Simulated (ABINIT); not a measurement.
# BN (scaled on purpose to 1.04 of the tabulated volume): shift of the fundamental gap against temperature, fitted and tested on a withheld row

System: BN (scaled on purpose to 1.04 of the tabulated volume), 1 B and 1 N in the cell, space group F-43m. Cell as run: a = 2.598, b = 2.598, c = 2.598 Å, angles 60.0, 60.0, 60.0°, 2 atoms.

Method: DFT LDA, scalar-relativistic, plane waves, PseudoDojo norm-conserving pseudopotentials (ABINIT 10.8.3). Settings shared by all rows: cutoff 42 Ha, 24×24×24 k-mesh, fixed occupations, 4×4×4 q-mesh, fine mesh 24×24×24, 14 bands, sternheimer 1, zcut 0.01 eV, froehlich correction on. The Fröhlich pole makes the plain sum converge as a + b/N at large N. The last two meshes, N = 16 and 24, extrapolate to a = -397 meV, against -409 meV with the analytic term on the densest mesh; coarser meshes do not yet follow the law. Without the analytic Fröhlich term at the zone centre the densest mesh gives -359 meV against -409 meV with it. The difference is the size of the analytic term on this mesh.

Non-adiabatic Allen-Heine-Cardona theory, fixed cell.

The table, with one value held back:

| temperature (K) | shift of the fundamental gap (meV) |
| --- | --- |
| 0 | -409 |
| 100 | -409 |
| 200 | -411 |
| 300 | -420 |
| 400 | -437 |
| 500 | -462 |
| 600 | ? |
| 700 | -526 |
| 800 | -563 |

Q: Fit the rows given and predict the shift of the fundamental gap at temperature = 600 K.

**Law.** In a one-oscillator model the gap shift follows the Bose–Einstein number n = 1/(exp(Θ/T) − 1). A scan over Θ on the fitted rows gives the least misfit at Θ = 1210 K, and the rest is a straight line in n. In symbols, ΔE = c0 + c1 n, with shift of the fundamental gap in meV.

**Fit.** Least squares on 8 rows: the means are 0.0834425 for n and -454.625 for the value; the sums about the means are Sxx = 0.083241 and Sxy = -45.1306. So c1 = Sxy/Sxx = -542.17 and c0 = -454.625 − c1 × 0.0834425 = -409.39.

| temperature (K) | n | computed | fit | computed − fit |
| --- | --- | --- | --- | --- |
| 0 | 0 | -409 | -409.4 | 0.4 |
| 100 | 5.559e-6 | -409 | -409.4 | 0.4 |
| 200 | 0.0023634 | -411 | -410.7 | -0.3 |
| 300 | 0.018035 | -420 | -419.2 | -0.8 |
| 400 | 0.051036 | -437 | -437.1 | 0.1 |
| 500 | 0.0976 | -462 | -462.3 | 0.3 |
| 700 | 0.21586 | -526 | -526.4 | 0.4 |
| 800 | 0.28264 | -563 | -562.6 | -0.4 |

An adiabatic single oscillator would have c0 = c1/2 = -271 meV; the fit has c0 = -409 meV. The two need not agree: several modes take part, and in a polar crystal a non-adiabatic part adds to the shift at all temperatures.

**Prediction.** At temperature = 600 K, n = 0.15353, so the law predicts -492.6 meV. The computed value is -492 meV, within one unit of its last digit of the prediction. The row lies between fitted rows, so this is an interpolation. The miss is of the size of the rounding of the printed values.

Measured cost of this study's runs, whether or not they are used above (ABINIT, LDA, BN, 2 atoms, cutoff 42 Ha, q-mesh 4×4×4), all on 5 MPI ranks of Intel Xeon at 2.80GHz (Skylake/Cascade Lake), shared host:

| run | k-mesh | dense mesh | wall time |
| --- | --- | --- | --- |
| phonons and first-order potentials by linear response | 8×8×8 | – | 11 min |
| electron-phonon self-energy | 24×24×24 | 24×24×24 | 54 s |

Each time is that of one step. Some steps read the files of earlier runs, which need not all be listed here.

[Hosts, paths, dates, database ids (printed as entryN), source tags and the programs' standing remarks are cut or masked in the printed files.]
